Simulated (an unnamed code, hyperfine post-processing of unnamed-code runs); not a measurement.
# 31P NMR of paramagnetic FePO4, part 2 of 2

How far does Fe shift the 31P and 17O resonances of FePO4 at 330 K?

DFT, PBEsol+U, plane-wave PAW, default files, collinear spin, scalar-relativistic.

So far. Step 2 (All moments parallel): Spin density in the bc plane of the conventional cell at fractional x = 0.000, with atoms of Fe and P and O within 0.2 Å of it.

In doubt: where a d or f shell is part filled, a hybrid can land on a higher state (unnamed code), so the values of those runs are not to be relied on.

### Step 3. One ion reversed at a time

Above the ordering point the moments are not free: their couplings set the Weiss constant, which scales every shift. Reversing one ion measures these couplings, and shows at once how much of each shift that ion sends.

input.yaml reads:

```yaml
crystal:
  lattice:
    - [2.6372525, -3.963427, 0.0]
    - [2.6372525, 3.963427, 0.0]
    - [0.0, 0.0, 6.450113]
  atoms:
    - { symbol: Fe, position: [0.0, 0.0, 0.5], spin: -3.9 }
    - { symbol: Fe, position: [0.0, 0.0, 0.0], spin: 3.9 }
    - { symbol: P, position: [0.6544239205, 0.3455760795, 0.25] }
    - { symbol: P, position: [0.3455760795, 0.6544239205, 0.75] }
    - { symbol: O, position: [0.7618902867, 0.2381097133, 0.0532938931] }
    - { symbol: O, position: [0.2958978996, 0.219121629, 0.25] }
    - { symbol: O, position: [0.780878371, 0.7041021004, 0.25] }
    - { symbol: O, position: [0.7618902867, 0.2381097133, 0.4467061069] }
    - { symbol: O, position: [0.2381097133, 0.7618902867, 0.5532938931] }
    - { symbol: O, position: [0.7041021004, 0.780878371, 0.75] }
    - { symbol: O, position: [0.219121629, 0.2958978996, 0.75] }
    - { symbol: O, position: [0.2381097133, 0.7618902867, 0.9467061069] }
magnetization:
  spin_polarized: true
kpoints:
  mp_grid: { grid: [6, 6, 4] }
scf:
  lower_state_search: "off"
  occupations: { method: fermi_dirac, width: 0.02 }
hamiltonian:
  xc: pbesol
  hubbard: [{ species: Fe, l: d, u_eff: 4 }]
output:
  efg: { contact_densities: true, quadrupole_moments_barn: { O: -0.02558 } }
  forces: false
```

On the command line:

```sh
$ dft run input.yaml --threads 4 --pin off --max-ram 8192MiB --backend cpu --events-out ev --progress --plain --runs-dir out
```

Log:

```text
[a pick of lines, long numbers rounded; other set-up, energy and force rows are left out]
[...]
atom   1  Fe V_zz =   -10.603961   η = 0.0898   by run symmetry: allowed
[...]
atom   2  Fe V_zz =   -10.603960   η = 0.0898   by run symmetry: allowed
[...]
atom   3  P  V_zz =    +0.789171   η = 0.6626   by run symmetry: allowed
[...]
atom   4  P  V_zz =    +0.789171   η = 0.6626   by run symmetry: allowed
[...]
atom   5  O  V_zz =    +9.477936   η = 0.3323   by run symmetry: allowed   C_q = -5.8623 MHz
[...]
atom   6  O  V_zz =    +9.212638   η = 0.9246   by run symmetry: allowed   C_q = -5.6982 MHz
[...]
atom   7  O  V_zz =    +9.212638   η = 0.9246   by run symmetry: allowed   C_q = -5.6982 MHz
[...]
atom   8  O  V_zz =    +9.477945   η = 0.3323   by run symmetry: allowed   C_q = -5.8623 MHz
[...]
atom   9  O  V_zz =    +9.477945   η = 0.3323   by run symmetry: allowed   C_q = -5.8623 MHz
[...]
atom  10  O  V_zz =    +9.212638   η = 0.9246   by run symmetry: allowed   C_q = -5.6982 MHz
[...]
atom  11  O  V_zz =    +9.212638   η = 0.9246   by run symmetry: allowed   C_q = -5.6982 MHz
[...]
atom  12  O  V_zz =    +9.477936   η = 0.3323   by run symmetry: allowed   C_q = -5.8623 MHz
[...]
Occupation matrices written to <dir>
```

Elapsed: 15 s, on 4 threads of Arm Neoverse V2, shared host; peak memory 1 GiB.

The parallel state has -14863.0390 eV at zero smearing. Each flip reverses one ion with all its periodic images. It gives an energy and, by half the change of the contact field, the share of that set of ions in each shift at 330 K (ppm; atoms of one site can get unlike shares):

| atom reversed | energy (eV) | change (meV) | P | O(1) | O(2) |
| --- | --- | --- | --- | --- | --- |
| Fe1 | -14863.1092 | -70.2 | 9880 | 2060 / 26000 | 22000 |

In mean-field theory Θ = ΔE (S + 1) / (6 S k_B): Θ = -190 K. Couplings between an ion and its own images are missing, but in this cell they lie beyond the nearest magnetic neighbours. Θ = 0 is used for the shifts.

### Step 4. Cost against result

Spin transfer to the ligands hangs on how far the functional delocalises the open shell, so other levels show how much the fields depend on it.

Contact fields (T) with all moments parallel; times on 4 threads of Arm Neoverse V2, shared host. B3LYP ran on a 4×4×3 mesh, against 6×6×4 for the first row. Each level takes the cutoff that its files ask for.

| level | moment (μB) | time | P | O(1) | O(2) |
| --- | --- | --- | --- | --- | --- |
| PBEsol +U Fe 4 eV | 10.00 | 18 s | 4.16 | 5.90 | 9.25 |
| LDA +U Fe 5.3 eV | 10.00 | 11 s | 3.79 | 5.43 | 8.56 |
| r2SCAN +U Fe 2 eV | 10.00 | 32 s | 3.83 | 7.07 | 10.8 |
| B3LYP (in doubt) | 10.00 | 75 s | 3.64 | 7.23 | 10.9 |

### Step 5. Scaling to the paramagnet

The shift is δ = B · g μB (S + 1) / (3 k_B (T − Θ)) with g = 2; at 330 K and Θ = 0 K one tesla gives 4749 ppm. The anisotropy is a sum over point dipoles on the Fe ions, scaled alike; on atoms bound to Fe, spin in their own p shell adds an anisotropy that this leaves out.

| site | nucleus | δ_iso (ppm) | with the calculated Θ | reduced anisotropy (ppm) | asymmetry |
| --- | --- | --- | --- | --- | --- |
| P | 31P | 19800 | 12500 | -737 | 0.27 |
| O(1) | 17O | 28000 | 17800 | 5850 | 0.02 |
| O(2) | 17O | 44000 | 27900 | -4190 | 0.37 |

The reduced anisotropy is δ_zz − δ_iso, with zz the principal value farthest from δ_iso. The Weiss constant adds its own doubt: exchange couplings from semilocal functionals with a U can miss even their sign, and a Θ lower by 100 K would lower every shift by 23 %.

### Step 6. What came out

```yaml
spin_of_fe: 2.50
weiss_constant_mean_field_rough_not_used: -190 K
31p_contact_shift_at_330_k_theta_0_k: 19800 ppm
17o_contact_shift_at_330_k_theta_0_k: 28000, 44000 ppm
```

What this shows: At 330 K the Fe moments shift 31P on P by 19800 ppm, 17O on O(1) by 28000 ppm and 17O on O(2) by 44000 ppm, scaled with a pure Curie law. No measured Weiss constant is at hand, and the one from single flips is too rough to scale with, so the shifts are given for a pure Curie law; the couplings found are strong, so their size is uncertain by a factor of two or more. The calculated Θ of -190 K would multiply them by 0.63. Over the levels shown that keep the moment and carry no mark, the field at P runs from 3.79 T (LDA +U Fe 5.3 eV) to 4.16 T (PBEsol +U Fe 4 eV). 2 further runs of this session (trial settings, or flips that did not finish) are not shown. All this holds only well above the ordering temperature and the strongest exchange, neither of which is computed. The orbital (chemical) shift and the pseudocontact shift from g anisotropy are not included. For anions bound to the magnetic ion the point-dipole anisotropy lacks the spin in their own p orbitals, and their lines are broad and relax fast. On O(1) total and valence fields differ by over a quarter of the total (by up to 0.29 times the total); that core part hangs on the functional and on the program's treatment of the cores, and where it exceeds the total neither size nor sign of the shift is settled. The dipole sum is for a spherical crystallite; bulk susceptibility, which broadens real lines, and quadrupolar couplings are left out.

[Logs are printed without paths, hosts, clocks, repeated set-up lines and the standing remarks that a program may print on its own settings, such as how far it seeks lower states.]

[Hosts, paths, dates, database ids (printed as entryN), source tags and the programs' standing remarks are cut or masked in the printed files.]
